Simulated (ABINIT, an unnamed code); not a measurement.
## KCl (Pm-3m): third-order response

Which lines does KCl (Pm-3m) show in Raman and infrared spectra?

Calculated with ABINIT 10.8.3; DFT LDA, scalar-relativistic, plane waves, PseudoDojo norm-conserving pseudopotentials.

Report form: the programs' logs are mostly left out.

### Step 1. The starting structure

The structure is cubic, space group Pm-3m (No. 221). The conventional cell has a = 3.636 Å, b = 3.636 Å, c = 3.636 Å, α = 90.00°, β = 90.00°, γ = 90.00°. Nearest to K lie 8 Cl at 3.15 Å. Cl has 8 K at 3.15 Å nearest. Farther neighbours and most contacts between anions are not listed.

### Step 2. Relaxation

The harmonic expansion starts where the forces on the atoms vanish, and stress shifts the frequencies, so cell and atoms are relaxed with tight thresholds.

The starting cell comes from a relaxation made beforehand in the unnamed code (LDA, PseudoDojo NC).

relax.abi reads:

```
# relaxation
ionmov 2
optcell 2
ecutsm 0.5
dilatmx 1.08
ntime 40
tolmxf 1.0d-05
tolvrs 1.0d-14
prtwf 0
prtden 0
chksymtnons 0

# basis, mesh and filling
ecut 32.0
ngkpt 6 6 6
nshiftk 1
shiftk 0.0 0.0 0.0
istwfk *1
occopt 1
nband 8
nstep 100
diemac 9.0
prtebands 0
prtgsr 0

# cell and atoms
acell 6.870224544 6.870224544 6.870224544
rprim 
    1.0 0.0 0.0
    0.0 1.0 0.0
    0.0 0.0 1.0
ntypat 2
znucl 19 17
natom 2
typat 1 2
xred 
    0.0 0.0 0.0
    0.5 0.5 0.5
pp_dirpath "./pseudo"
pseudos "K.upf, Cl.upf"
```

Run with:

```console
OMP_NUM_THREADS=1 mpirun -n 2 abinit relax.abi > relax.log
```

Little changed from the start: no atom moved by 0.005 Å and no cell edge by 0.1 %.

Numbers from this step:

```
volume per atom : 24.02 Å³
pressure        : -1.15e-5 GPa
```

### Step 3. Self-consistent run for the response

The response is built on these wavefunctions, so the potential is converged far more tightly than an energy would need.

gs.abi reads:

```
# ground state
tolvrs 1.0d-16
prtden 1
prtwf 1

# basis, mesh and filling
ecut 32.0
ngkpt 6 6 6
nshiftk 1
shiftk 0.0 0.0 0.0
istwfk *1
occopt 1
nband 8
nstep 100
diemac 9.0
prtebands 0
prtgsr 0

# cell and atoms
acell 6.869849312 6.869849312 6.869849312
rprim 
    1.0 0.0 0.0
    0.0 1.0 0.0
    0.0 0.0 1.0
ntypat 2
znucl 19 17
natom 2
typat 1 2
xred 
    0.0 0.0 0.0
    0.5 0.5 0.5
pp_dirpath "./pseudo"
pseudos "K.upf, Cl.upf"
```

Run with:

```console
OMP_NUM_THREADS=1 mpirun -n 2 abinit gs.abi > gs.log
```

Numbers from this step:

| Item | Value |
| --- | --- |
| pressure | -0.08460 GPa |

The cell stands at -0.085 GPa, close enough for phonons.

### Step 4. Empty bands

Empty bands on the ground state's density check that the gap assumed so far is there in this cell.

gap.abi reads:

```
# empty bands on the ground state's density
iscf -2
getden_filepath "gso_DEN"
tolwfr 1.0d-12
nbdbuf 2
prtwf 0

# basis, mesh and filling
ecut 32.0
ngkpt 6 6 6
nshiftk 1
shiftk 0.0 0.0 0.0
istwfk *1
occopt 1
nband 12
nstep 100
diemac 9.0
prtebands 0
prtgsr 0

# cell and atoms
acell 6.869849312 6.869849312 6.869849312
rprim 
    1.0 0.0 0.0
    0.0 1.0 0.0
    0.0 0.0 1.0
ntypat 2
znucl 19 17
natom 2
typat 1 2
xred 
    0.0 0.0 0.0
    0.5 0.5 0.5
pp_dirpath "./pseudo"
pseudos "K.upf, Cl.upf"
```

Run with:

```console
OMP_NUM_THREADS=1 mpirun -n 2 abinit gap.abi > gap.log
```

Read from the output:

| Property | Result |
| --- | --- |
| gap on the k-mesh | 5.125 eV |

In this cell the gap on the mesh is 5.1 eV, indirect (smallest direct 5.4 eV), so fixed occupations hold.

### Step 5. Zone-centre response

The derivative of the wavefunctions by k comes first, since the response to a field is built on it; then the field and the displacements that symmetry doesn't supply are solved at q = 0. By the 2n+1 theorem the first-order wavefunctions also give third derivatives: Raman tensors and the non-linear susceptibility.

It reads the wavefunctions written in step 3.

dfpt_gamma.abi reads:

```
ndtset 3

# common to the responses
getwfk_filepath "gso_WFK"
kptopt 2
nqpt 1
qpt 0.0 0.0 0.0
asr 0
chneut 0

# d/dk
rfelfd1 2
rfdir1 1 1 1
iscf1 -3
tolwfr1 1.0d-20

# displacements, field
rfphon2 1
rfatpol2 1 2
rfdir2 1 1 1
rfelfd2 3
getddk2 1
tolvrs2 1.0d-10
prepanl2 1
prtden2 1

# third order
optdriver3 5
getden_filepath3 "gso_DEN"
get1den3 2
get1wf3 2
getddk3 1
d3e_pert1_elfd3 1
d3e_pert1_phon3 1
d3e_pert1_atpol3 1 2
d3e_pert1_dir3 1 1 1
d3e_pert2_elfd3 1
d3e_pert2_dir3 1 1 1
d3e_pert3_elfd3 1
d3e_pert3_dir3 1 1 1
usepead3 1
tolvrs3 1.0d-10

# basis, mesh and filling
ecut 32.0
ngkpt 6 6 6
nshiftk 1
shiftk 0.0 0.0 0.0
istwfk *1
occopt 1
nband 8
nstep 100
diemac 9.0
prtebands 0
prtgsr 0

# cell and atoms
acell 6.869849312 6.869849312 6.869849312
rprim 
    1.0 0.0 0.0
    0.0 1.0 0.0
    0.0 0.0 1.0
ntypat 2
znucl 19 17
natom 2
typat 1 2
xred 
    0.0 0.0 0.0
    0.5 0.5 0.5
pp_dirpath "./pseudo"
pseudos "K.upf, Cl.upf"
```

Run with:

```console
OMP_NUM_THREADS=1 mpirun -n 2 abinit dfpt_gamma.abi > dfpt_gamma.log
```

Numbers from this step:

* miss of the charge sum rule: 0.004382 e
* largest acoustic frequency at the zone centre before the sum rule: 0.83 cm⁻¹
* highest optical zone-centre mode (no LO-TO term): 136.3 cm⁻¹
* lowest optical zone-centre mode: 136.3 cm⁻¹
* mean high-frequency dielectric constant: 2.835
* largest Born charge in size (third of the trace): 1.189 e

Born charge (rows field, columns displacement), before the sum rule (e), principal values of the symmetric part by kind of site:

| atom | atoms with these values | low | middle | high | mean |
| --- | --- | --- | --- | --- | --- |
| K1 | 1 | 1.18 | 1.18 | 1.18 | 1.18 |
| Cl2 | 1 | -1.19 | -1.19 | -1.19 | -1.19 |

In full for Cl2:

```
-1.19  0.00  0.00
 0.00 -1.19  0.00
 0.00  0.00 -1.19
```

High-frequency dielectric tensor:

```
2.84 0.00 0.00
0.00 2.84 0.00
0.00 0.00 2.84
```

The acoustic modes at Γ come out as far as 0.8 cm⁻¹ from zero, where they should vanish, a small numerical error; the Born charges miss their sum rule by 0.0044 e, which is good.

### Step 6. Zone-centre analysis

anaddb reads the merged derivatives, imposes the acoustic sum rule and charge neutrality, and adds the LO-TO term along chosen directions.

anaddb.abi reads:

```
ddb_filepath "gamma_DDB"
output_file "anaddb.abo"
outdata_prefix "anaddb"
asr 1
chneut 1
enunit 2
eivec 1
nph1l 1
qph1l 0.0 0.0 0.0 1.0
dieflag 1
nph2l 3
qph2l 
    1.0 0.0 0.0 0.0
    0.0 0.0 1.0 0.0
    1.0 1.0 1.0 0.0
nlflag 1
ramansr 1
alphon 1
prtmbm 1
```

mrgddb.in reads:

```
gamma_DDB
merged
3
dfpt_gammao_DS2_DDB
dfpt_gammao_DS3_DDB
gso_DDB
```

Run with:

```console
mrgddb < mrgddb.in > mrgddb.log
OMP_NUM_THREADS=1 anaddb anaddb.abi > anaddb.log
```

Numbers from this step:

```
mean static dielectric constant      : 7.013
highest mode moved by the LO-TO term : 214.3 cm⁻¹
```

No LO-TO term; unit eigenvectors of the mass-weighted matrix, from anaddb's displacements. Modes at Γ, with each element's share of the kinetic energy:

| mode | frequency (cm⁻¹) | symmetry | K % | Cl % |
| --- | --- | --- | --- | --- |
| 1 | 0.0 | acoustic | 52 | 48 |
| 2 | 0.0 | acoustic | 52 | 48 |
| 3 | 0.0 | acoustic | 52 | 48 |
| 4 | 136.3 | T1u | 48 | 52 |
| 5 | 136.3 | T1u | 48 | 52 |
| 6 | 136.3 | T1u | 48 | 52 |

Displacements in mode 6 (136.3 cm⁻¹), the largest set to 1:
```
K1   0.91  0.00  0.00
Cl2 -1.00  0.00  0.00
```

Trace of the oscillator strength, degenerate modes summed. Lines of the infrared spectrum (strongest = 100):

| position (cm⁻¹) | lines merged | IR intensity, relative |
| --- | --- | --- |
| 136 | 3 | 100 |

Static dielectric tensor (ions relaxed, fixed cell):

```
7.01 0.00 0.00
0.00 7.01 0.00
0.00 0.00 7.01
```

The rule moves no optical mode by more than 0.1 cm⁻¹.

### Step 7. Sum rules set otherwise (asr 0)

Without the rule the raw error of the acoustic modes shows.

Edit anaddb.abi of step 6 so:

```diff
@@ -3,4 +3,4 @@
 outdata_prefix "anaddb"
-asr 1
-chneut 1
+asr 0
+chneut 0
 enunit 2
```

mrgddb.in is that of step 6.

Zone-centre frequencies as printed; negative means imaginary. Modes:

| mode | frequency (cm⁻¹) |
| --- | --- |
| 1 | 0.83 |
| 2 | 0.83 |
| 3 | 0.83 |
| 4 | 136.3 |
| 5 | 136.3 |
| 6 | 136.3 |

### Step 8. The same in the unnamed code

A second program on the same cell, potentials, cutoff and meshes tests the implementation of the phonon response, not its convergence. Its field response is summed in its own way.

This step: DFT LDA, scalar-relativistic, plane waves, PseudoDojo norm-conserving pseudopotentials (unnamed code).

input.yaml reads:

```yaml
crystal:
  lattice:
    - [3.6353676981, 0.0, 0.0]
    - [0.0, 3.6353676981, 0.0]
    - [0.0, 0.0, 3.6353676981]
  atoms:
    - { symbol: K, position: [0.0, 0.0, 0.0] }
    - { symbol: Cl, position: [0.5, 0.5, 0.5] }
kpoints:
  mp_grid: { grid: [6, 6, 6] }
hamiltonian:
  xc: lda
  pseudopotentials: { kind: nc, accuracy: standard }
scf:
  occupations: { method: fixed }
output:
  eigenvalues: true
basis:
  ecutwfc: 870.764
phonons:
  method: dfpt
  dielectric: true
  rigid_motions: translations
  raman: true
```

Run with:

```console
dft run input.yaml --threads 2 --pin off --max-ram 4096MiB --backend cpu --events-out ev --progress --plain --runs-dir out
```

The job ended after 1.9 min (2 threads; peak memory 0.57 GiB).

This step gave:

| Item | Value |
| --- | --- |
| sum-rule residual before enforcement | 2.11e-4 eV/Å² |
| miss of the charge sum rule | 5.29e-4 e |
| estimated error of the dielectric tensor | 0.005720 |
| estimated error of the Born charges | 0.009729 e |
| mean high-frequency dielectric constant | 2.828 |
| largest Born charge in size (third of the trace) | 1.185 e |
| mean static dielectric constant | 6.994 |

Transverse modes. Infrared lines, with heights relative to the strongest:

| position (cm⁻¹) | label | IR intensity ((D/Å)²/amu), degenerate modes summed, relative |
| --- | --- | --- |
| 136 | T1u | 100 |

### Step 9. The two compared: ABINIT PseudoDojo and the unnamed code, PseudoDojo

Worked out from the results:

```yaml
root_mean_square_difference: 0.01 cm⁻¹
largest_difference: 0.01 cm⁻¹
```

Frequencies side by side, by row:

| q (reciprocal lattice) | mode | ABINIT PseudoDojo (cm⁻¹) | unnamed code, PseudoDojo (cm⁻¹) |
| --- | --- | --- | --- |
| 0 0 0 | 1 | 0 | 0 |
| 0 0 0 | 2 | 0 | 0 |
| 0 0 0 | 3 | 0 | 0 |
| 0 0 0 | 4 | 136.3 | 136.3 |
| 0 0 0 | 5 | 136.3 | 136.3 |
| 0 0 0 | 6 | 136.3 | 136.3 |

The two runs side by side. Further quantities:

| quantity | ABINIT PseudoDojo | unnamed code, PseudoDojo |
| --- | --- | --- |
| mean ε∞ | 2.835 | 2.828 |
| largest Born charge in size (e; the first before, the second after the charge sum rule) | 1.189 | 1.185 |
| summed IR intensity ((D/Å)²/amu) | 5.242 | 5.227 |
| summed Raman activity (Å⁴/amu) | 0 | 0 |

At the zone centre the largest difference (acoustic modes at Γ apart) is 0.007 % of the highest mode.

### Step 10. What came out

| Quantity | Value |
| --- | --- |
| space group after relaxation | Pm-3m |
| volume per atom | 24.0 Å³ |
| highest optical zone-centre mode (no LO-TO term) | 136.3 cm⁻¹ |
| highest mode moved by the LO-TO term | 214.3 cm⁻¹ |
| mean high-frequency dielectric constant | 2.84 |
| largest Born charge in size (third of the trace) | 1.19 e |
| mean static dielectric constant | 7.01 |
| imaginary optical modes at the zone centre (no q mesh in this session) | none |
| largest difference from the unnamed code, PseudoDojo | 0.01 cm⁻¹ |

What this shows: No mode is Raman active in this structure; the strongest infrared line lies at 136 cm⁻¹. At the LDA level the optical modes of KCl (Pm-3m) at the zone centre (no LO-TO term) lie at 136 cm⁻¹. Along the directions run, the highest mode that the macroscopic field moves lies at 214 cm⁻¹. Lattice motion raises the mean dielectric constant from 2.835 to 7.013. The Born charge of Cl is -1.189 e against a formal charge of -1, somewhat above it. The Lyddane-Sachs-Teller relation holds: (ωLO/ωTO)² is 2.47 and ε₀/ε∞ is 2.47. ABINIT PseudoDojo and the unnamed code, PseudoDojo agree to 0.01 cm⁻¹ (0.007 % of the highest mode compared) on all solved modes but the acoustic ones at Γ, without the LO-TO term. These are harmonic frequencies at zero temperature: anharmonic shifts and linewidths and thermal expansion are left out. The unnamed code warns that the cutoff lies 11 % under the one recommended for these files; agreement at one cutoff is not convergence. The structure comes from a database by way of an earlier relaxation and need not be the phase that is stable at ambient conditions.

[Host names and launcher messages were left out of these logs when they were recorded.]

[Logs are printed without paths, hosts, clocks, repeated set-up lines and the standing remarks that a program may print on its own settings, such as how far it seeks lower states.]

[Hosts, paths, dates, database ids (printed as entryN), source tags and the programs' standing remarks are cut or masked in the printed files.]
